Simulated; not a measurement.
# The substitutional impurity I_Se in CdSe (P6_3mc) at charge 0, part 2 of 2

Wanted: the geometry of I_Se at charge 0 in CdSe (P6_3mc), and the states that it brings. We take a cell of 72 host atoms with 1 Se taken out and 1 I put in.

Plane-wave PAW DFT, r2SCAN; relaxation and single points of a defect supercell.

So far: The starting structure; Geometry, r2SCAN.

### 3. Levels and charges at this geometry

Level of this step: plane-wave PAW DFT, r2SCAN; single point of a neutral defect supercell on the structure relaxed with r2SCAN; PAW set soft_1.

Defect states can disperse in a cell of this size, so the energy is taken again at a 2×2×2 shifted mesh, on the relaxed structure. This run also reports how far each state near the gap is spread, and the spin density at the nuclei.

The sampling is now a 2×2×2 shifted mesh.

The input, q0_M1.point/input.yaml:

```yaml
crystal:
  checkpoint: "../q0_M1.relax.run"
  host: checkpoint
basis:
  ecutwfc: 500
  xc_grid: 2
hamiltonian:
  xc: r2scan
  pseudopotentials: { kind: paw, paw: { folder: soft_1 } }
kpoints:
  mp_grid: { grid: [2, 2, 2], shift: [0.5, 0.5, 0.5] }
magnetization:
  spin_polarized: true
  initial_magnetization: 1
  spin_locking: { lock_magnetization: hard }
scf:
  occupations: { method: fermi_dirac, width: 0.01 }
  max_iter: 100
output:
  forces: true
  eigenvalues: true
  charged_corrections:
    epsilon: [8.02, 8.02, 8.09]
    static_epsilon: [11.43, 11.43, 12.09]
    defect_position: [0.555556, 0.444444, 0.437971]
  eigenstates: { localisation: true }
  populations: true
  efg: {}
  band_densities: [{ bands: [v1, v1] }, { bands: [c1, c1] }]
  write_density: true
  write_potential: true
  volumetric_format: npy
checkpoint:
  read: "../q0_M1.relax.run"
  write: "../q0_M1.point.run"
  compress: false
  write_wavefunctions: false
  write_every: 100000
```

The run is started by

```bash
dft run input.yaml --threads 6 --pin off --max-ram 37683MiB --backend cuda --events-out ev --progress --plain --runs-dir out
```

Numbers of over 12 decimals in the logs are rounded to 6 here.

The log of the run:

```text
[...]
crystal.checkpoint: the structure is that of <dir>, a `relax` run, at its step 6: its result, under r2scan at a charge of 0 e; 72 atoms read, 0 with a starting moment; crystal.structure_sha256 for this input is
Cd, I: output.efg is read without spin–orbit coupling, which moves field gradients at and beside such atoms by some per cent and up to a factor of two; PAW files take it under magnetization.noncollinear and magnetization.spin_orbit
[...]
concurrent solve slots: 4 of 6 are kept, ahead of what memory takes: no pass of the eigensolver takes more rounds on 4
[...]
GPU FFT provider: cuFFT
GPU libraries: cuBLAS 13.8.2, cuFFT 12.4.0, cuSOLVER 12.3.4
Crystal: 72 atoms, lattice volume = 2079.577 Å³
Basis set: ecut = 500 eV, 52785 PW (Γ), exchange–correlation on 192×192×216 points (8 copies of the dense FFT grid, shifted against one another)
Bands: 779, of which v1, the nominal top of the filled ones, is band 649 counted from 1 (648 counted from 0)
Symmetry: 1 space group operations
[...]
k-points: 4 of 8 (time reversal used)
[...]
Stability of the state it starts from, as read at its close in the collinear treatment: not read, because the mixer in use, unlike msr1, does not test its closes by its own steps (another_mixer); its run was given moments
Starting moments: Σ|m| = 1 μB on 72 of 72 sites; this step starts from the density that it was given
[...]
GPU buffer pool allocated for 995328 grid points (all kernels)
[...]
SCF iter  10: F=-496973.372443 eV  HF=-496973.372443 eV  |F-HF|=2.93e-8  |Δ(HF+E_count)|=   7.36e-8  Δρ=6.06e-7 (↑6.06e-7 ↓5.78e-7)  dr2=2.13e-8  dr2_τ=8.81e-11  dr2_m=4.10e-10  M=1.000 μB ∫|m|=1.041 μB  ethr=4.78e-12  ⟨swp⟩=11.1  Hψ=43434  notcnv=0
SCF 1 converged in 10 iterations: F = -496973.372443 eV  dr2 = 2.13e-8
[...]
this state was not tested for a lower state beside it, because the mixer in use, unlike msr1, does not test its closes by its own steps (another_mixer; see scf.mixing.algorithm and scf.lower_state_search)
SCF converged after 10 iterations
Magnetization: 1.0000 μB (649.0000 up, 648.0000 down)
Absolute magnetization: 1.0303 μB (∫|ρ↑−ρ↓|, with the PAW one-centre terms)
[...]
Per-site moments (μB) at R_I (Å): [(0.00450173, 1.090832), (0.00536304, 1.089855), (0.00962157, 1.088396), [... 69 left out ...]
Free energy (F): -496973.372443 eV
[...]
Internal energy: -496973.372443 eV  (E = F + TS)
E sigma→0 (E₀):  -496973.372443 eV
Fermi energy:    8.771029 (↑ 9.234108, ↓ 7.583433) eV
[...]
--- Forces (eV/Å), atoms counted from 1 ---
  atom   1  Cd     0.01578568    -0.01564027     0.01638427
  atom   2  Cd    -0.02383857     0.00538898     0.01558497
  [... 1 atom left out ...]
  atom   4  Se    -0.00720221     0.00366416    -0.01054935
  [... 23 atoms left out ...]
  atom  28  Se    -0.01442077     0.00962765    -0.01596107
  atom  29  Cd     0.01524420    -0.01589164     0.01260185
  [... 4 atoms left out ...]
  atom  34  Cd    -0.01881676     0.01006736     0.01109384
  [... 1 atom left out ...]
  atom  36  I     -0.00664300     0.00966991    -0.01840393
  atom  37  Cd     0.01098250    -0.00900608     0.01630659
  [... 6 atoms left out ...]
  atom  44  Se    -0.01804033     0.00106382    -0.01754721
  [... 15 atoms left out ...]
  atom  60  Se    -0.01316362     0.01578856    -0.01199345
  atom  61  Cd     0.01027068    -0.01511406     0.00849431
  [... 6 atoms left out ...]
  atom  68  Se    -0.00245831     0.00990469    -0.00736443
  [... 4 atoms left out ...]
  max |Σ_I F_I| component: 4.26e-3 eV/Å
--- PAW observables at the nuclei: V_zz in 10²¹ V/m², potentials from the cell's mean, atoms counted from 1 ---
  [... 6 lines on atoms farther from the defect left out ...]
  atom   4  Se V_zz =    +3.259899   η = 0.3182   by run symmetry: allowed
            electrostatic potential = -4709.972050 V   contact ρ = 269616.334801 e/Å³   contact ρ_s (e/Å³): all electrons +1.332117, valence +1.290917
  [... 46 lines on atoms farther from the defect left out ...]
  atom  28  Se V_zz =    +3.258732   η = 0.2683   by run symmetry: allowed
[...]
atom  29  Cd V_zz =   +14.335179   η = 0.0283   by run symmetry: allowed
[...]
atom  34  Cd V_zz =   +15.791533   η = 0.0360   by run symmetry: allowed
[...]
atom  36  I  V_zz =    +0.319192   η = 0.9460   by run symmetry: allowed
[...]
atom  37  Cd V_zz =   +14.884682   η = 0.0403   by run symmetry: allowed
[...]
atom  44  Se V_zz =    +3.273896   η = 0.2528   by run symmetry: allowed
[...]
atom  60  Se V_zz =    +3.356948   η = 0.2973   by run symmetry: allowed
[...]
atom  61  Cd V_zz =   +14.633701   η = 0.0312   by run symmetry: allowed
[...]
atom  68  Se V_zz =    +3.390379   η = 0.3287   by run symmetry: allowed
[...]
--- Band table (eV; the first three rows and the last of 8) ---
[...]
[... further k-points left out ...]
--- Löwdin populations: 72 sites ---
  site symbol       q [e]    m [muB]
     0     Cd     18.7448     0.0148
     1     Cd     18.7459     0.0177
  [... 1 atom left out ...]
     3     Se     17.0847     0.0104
  [... 23 atoms left out ...]
    27     Se     17.0854     0.0105
    28     Cd     18.7744     0.0196
  [... 4 atoms left out ...]
    33     Cd     18.7723     0.0170
  [... 1 atom left out ...]
    35      I     17.5601     0.0054
    36     Cd     18.7745     0.0190
  [... 6 atoms left out ...]
    43     Se     17.0852     0.0104
  [... 15 atoms left out ...]
    59     Se     17.0851     0.0106
    60     Cd     18.7750     0.0198
  [... 6 atoms left out ...]
    67     Se     17.0845     0.0104
  [... 4 atoms left out ...]
  spilling = 0.004881 (of n_electrons = 1297.000000)
--- Band densities, each state counted as filled ---
  window                                       electrons  max residual (eV)  cut levels
  bands: [v1, v1]                    1.000000 + 1.000000             4.3e-4           0
  bands: [c1, c1]                    1.000000 + 1.000000             4.2e-4           0
```

Wall time 73 s (1 × NVIDIA H100 80GB HBM3 with 6 threads of AMD EPYC 7R13 (Zen 3), shared host); peak memory 8.8 GiB; 5.6 min of CPU time.

Under r2SCAN at a 2×2×2 shifted mesh the largest force component on this structure is 0.02 eV/Å.

From eigenstates.tsv, first k-point; energies on the run's zero. The participation number counts the atoms that a state is spread over, of 72; bands count from 0.

| spin | band | energy (eV) | occupation | participation | largest share on | share |
| --- | --- | --- | --- | --- | --- | --- |
| down | 642 | 6.246 | 1.00 | 46.9 | Se72 | 0.04 |
| down | 643 | 6.284 | 1.00 | 43.3 | Se32 | 0.05 |
| down | 644 | 6.295 | 1.00 | 48.3 | Se16 | 0.04 |
| down | 645 | 6.310 | 1.00 | 43.7 | Se32 | 0.04 |
| down | 646 | 6.451 | 1.00 | 48.1 | Se20 | 0.03 |
| down | 647 | 6.500 | 1.00 | 46.8 | Se24 | 0.04 |
| down | 648 | 9.021 | 0.00 | 71.4 | Cd61 | 0.02 |
| down | 649 | 9.576 | 0.00 | 56.2 | Cd29 | 0.04 |
| down | 650 | 9.600 | 0.00 | 59.4 | Cd37 | 0.03 |
| down | 651 | 9.857 | 0.00 | 65.1 | Cd34 | 0.04 |
| down | 652 | 9.985 | 0.00 | 61.8 | Cd34 | 0.03 |
| up | 643 | 6.274 | 1.00 | 43.3 | Se32 | 0.05 |
| up | 644 | 6.286 | 1.00 | 48.3 | Se16 | 0.04 |
| up | 645 | 6.301 | 1.00 | 43.6 | Se32 | 0.04 |
| up | 646 | 6.442 | 1.00 | 48.1 | Se20 | 0.03 |
| up | 647 | 6.491 | 1.00 | 46.8 | Se24 | 0.04 |
| up | 648 | 8.995 | 1.00 | 71.4 | Cd38 | 0.02 |
| up | 649 | 9.549 | 0.00 | 56.1 | Cd29 | 0.04 |
| up | 650 | 9.574 | 0.00 | 59.4 | Cd37 | 0.03 |
| up | 651 | 9.832 | 0.00 | 65.0 | Cd34 | 0.04 |
| up | 652 | 9.963 | 0.00 | 61.7 | Cd34 | 0.03 |
| up | 653 | 9.986 | 0.00 | 55.5 | Cd61 | 0.06 |

Löwdin populations of the atoms near the centre, and their excess over far atoms of the same element, which can also hold differences between inequivalent host sites (the log counts sites from 0):

| atom | distance from the centre (Å) | electrons | excess |
| --- | --- | --- | --- |
| I36 | 0.02 | 17.560 | - |
| Cd29 | 2.99 | 18.774 | 0.027 |
| Cd61 | 3.00 | 18.775 | 0.027 |
| Cd37 | 3.02 | 18.775 | 0.027 |
| Cd34 | 3.06 | 18.772 | 0.025 |
| Se28 | 4.36 | 17.085 | -0.005 |
| Se60 | 4.36 | 17.085 | -0.006 |
| Se68 | 4.36 | 17.085 | -0.006 |

The atoms' spheres hold 0.51 of the 1 μB, none over 0.02 μB.

Contact couplings A = (2/3) μ0 ge μB gN μN ρs / (2S h), for each element's most abundant magnetic isotope:

| atom | isotope | distance from the centre (Å) | contact spin density (e/Å³) | A (MHz) |
| --- | --- | --- | --- | --- |
| Cd38 | 111Cd | 4.43 | 2.12 | -298.5 |
| Cd61 | 111Cd | 3.00 | 1.76 | -248.3 |
| Cd29 | 111Cd | 2.99 | 1.74 | -246.0 |
| Cd37 | 111Cd | 3.02 | 1.66 | -234.6 |
| Cd53 | 111Cd | 5.10 | 1.65 | -232.5 |
| Cd69 | 111Cd | 5.12 | 1.64 | -231.5 |
| Cd5 | 111Cd | 5.13 | 1.64 | -231.1 |
| Cd66 | 111Cd | 5.12 | 1.58 | -222.6 |
| Cd2 | 111Cd | 5.12 | 1.57 | -221.9 |
| Cd58 | 111Cd | 5.13 | 1.57 | -221.3 |

Electrostatic potential energy in the ac plane at fractional y = 0.444, through the centre, with atoms of Cd and Se and I within 0.45 Å of it. With pseudopotentials it is smooth inside the atoms' cores, unlike the true potential.

Ten even steps from '0' (-22 eV) to '9' (12 eV), each cell a mean:
```
9888974564489888985465478988886456458
9999964897479999984699458999985499648
9999986444689999997444589999998544479
9999998878899999999877899999999877899
9999985323689999987423479999997532368
9999862000269999973000148999985100037
9999863001379999984100158999986200147
9989987656799999998655789999998755689
9999999999999999999999999999999999999
9999999999999999999999999999999999999
9999999999999999999999999999999999999
9888998777899999998655789998999877899
9888974564589999972011058999997456458
9999964897479999960175028999985499648
9999985454689999984100268999998544469
9999998878899999998877899999999877899
9999986434689999998777899999998533478
9999962000269999985211368999985100037
9999862000378999973000048999985200137
9999987545789999985211368999998654679
9999999999999999998877899999999999999
9999999999999999999999999999999999999
9999999999999999999999999999999999999
9888998767899888999767899888899877799
```
Columns run along a (13.0 Å; values clipped at the 3rd and 97th percentile), rows up along c (14.2 Å). Atoms in or near the plane, at fractional coordinates: Cd at (0.22, 0.25), Se at (0.22, 0.44), Cd at (0.22, 0.75), Se at (0.22, 0.94), Cd at (0.56, 0.22), I at (0.56, 0.44), Cd at (0.56, 0.75), Se at (0.55, 0.94), Cd at (0.89, 0.25), Se at (0.89, 0.44), Cd at (0.89, 0.75), Se at (0.89, 0.94).

Valence density in the ac plane at fractional y = 0.444, through the centre, with atoms of Cd and Se and I within 0.45 Å of it. It is the smooth field of the valence electrons, not physical close to the nuclei.

Values in e/Å³, 13 rows by 16 columns, each cell a mean:
```
 0  0  1 16  3  0  0  0 10  9  0  0  0  3 16  1
 0  0  0  2  1  0  0  0  1  1  0  0  0  1  2  0
 0  0  1  5  2  0  0  0  3  4  0  0  0  2  5  1
 0  0  1 10  3  0  0  0  7  7  0  0  0  3 11  1
 0  0  0  0  0  0  0  0  0  0  0  0  0  0  0  0
 0  0  0  0  0  0  0  0  0  0  0  0  0  0  0  0
 0  0  0  3  1  0  0  0  2  2  0  0  0  1  3  0
 0  0  1 15  2  0  0  0  6  6  0  0  0  2 15  1
 0  0  0  1  0  0  0  0  0  0  0  0  0  0  1  0
 0  0  1 13  4  0  0  0  5  5  0  0  0  4 13  1
 0  0  0  3  1  0  0  0  5  6  0  0  0  1  3  0
 0  0  0  0  0  0  0  0  0  0  0  0  0  0  0  0
 0  0  0  0  0  0  0  0  0  0  0  0  0  0  0  0
```
Columns run along a (13.0 Å), rows up along c (14.2 Å). Atoms in or near the plane, at fractional coordinates: Cd at (0.22, 0.25), Se at (0.22, 0.44), Cd at (0.22, 0.75), Se at (0.22, 0.94), Cd at (0.56, 0.22), I at (0.56, 0.44), Cd at (0.56, 0.75), Se at (0.55, 0.94), Cd at (0.89, 0.25), Se at (0.89, 0.44), Cd at (0.89, 0.75), Se at (0.89, 0.94).

From the caveats of place-levels on the r2SCAN run of this state at a 2×2×2 shifted mesh, each cut to its opening words:

- charge 0 (1 μB): a band-filling correction moves a carrier to the host's band edge, which changes its energy by -0.828 eV
- charge 0 (1 μB): its displacements don't fall off away from the defect: farther atoms stand 0.017 Å off the host's places
- charge 0 (1 μB): its moments are held at its close (magnetization.spin_locking), by a field of 0.224 eV a Bohr magneton, and its energy and levels are of the state that this [...]
- charge 0 (1 μB): flagged: stability check not made

### 4. What came out

| Item | Value |
| --- | --- |
| charge | 0 |
| total moment | 1.00 μB, locked in the input |
| energy gained in the first finished relaxation of this state as set up | 1.59 eV, from the randomly displaced start |
| largest displacement from the ideal sites | 0.40 Å |
| neighbours of I36 | Cd 3.00, Cd 3.00, Cd 3.01, Cd 3.04, Se 4.36, Se 4.36, Se 4.36, Se 4.37, Se 4.37, Se 4.37, Se 4.37, Se 4.38, Se 4.38, Se 4.40 Å |
| move of I36 off its site | 0.01 Å |
| states at the filling edge | highest filled above lowest empty |

What this shows: At charge 0 the cell relaxes by 1.59 eV from its start (a figure that depends in part on that start) in its first finished relaxation; after the last one (r2SCAN) atoms stand up to 0.40 Å from the ideal sites. place-levels (r2SCAN) holds charge 0 at 1 μB, and puts (+1/0) at 1.11 eV (with band filling) (no change of the lowest state) and (0/−1) at 1.11 eV (with band filling) (no change of the lowest state) above the valence top, with a gap of 1.10 eV. The energy fell by 1.587 eV from the randomly displaced start; against the sites as typed, Cd34 ends farthest off, by 0.40 Å, once the mean shift is taken out. Under r2SCAN at a 2×2×2 shifted mesh, the highest filled level lies above the lowest empty one, over k-points or spin channels, under a smearing of 0.01 eV. Under r2SCAN at a 2×2×2 shifted mesh, the place-levels run that reads this state adds a band-filling term of -0.83 eV, which it does where it finds carriers beyond a band edge of the host. Under r2SCAN the spin or a carrier reads as spread out; as far as it is, those hyperfine couplings shrink as the cell grows and aren't those of a centre alone. Keep in mind: r2SCAN makes the gap too small and tends to spread out bound carriers; spin–orbit coupling, which can matter with heavy atoms, is left out.

[Logs are printed without paths, hosts, clocks, repeated set-up lines and the standing remarks that a program may print on its own settings, such as how far it seeks lower states.]

[Hosts, paths, dates, database ids (printed as entryN), source tags and the programs' standing remarks are cut or masked in the printed files.]

[A defect's name tells the site on which it was built; relaxed atoms can leave that site.]

[For some hosts the program warned that the k-mesh of the response run may be too coarse for force constants and the static dielectric constant; such warnings are not shown here.]
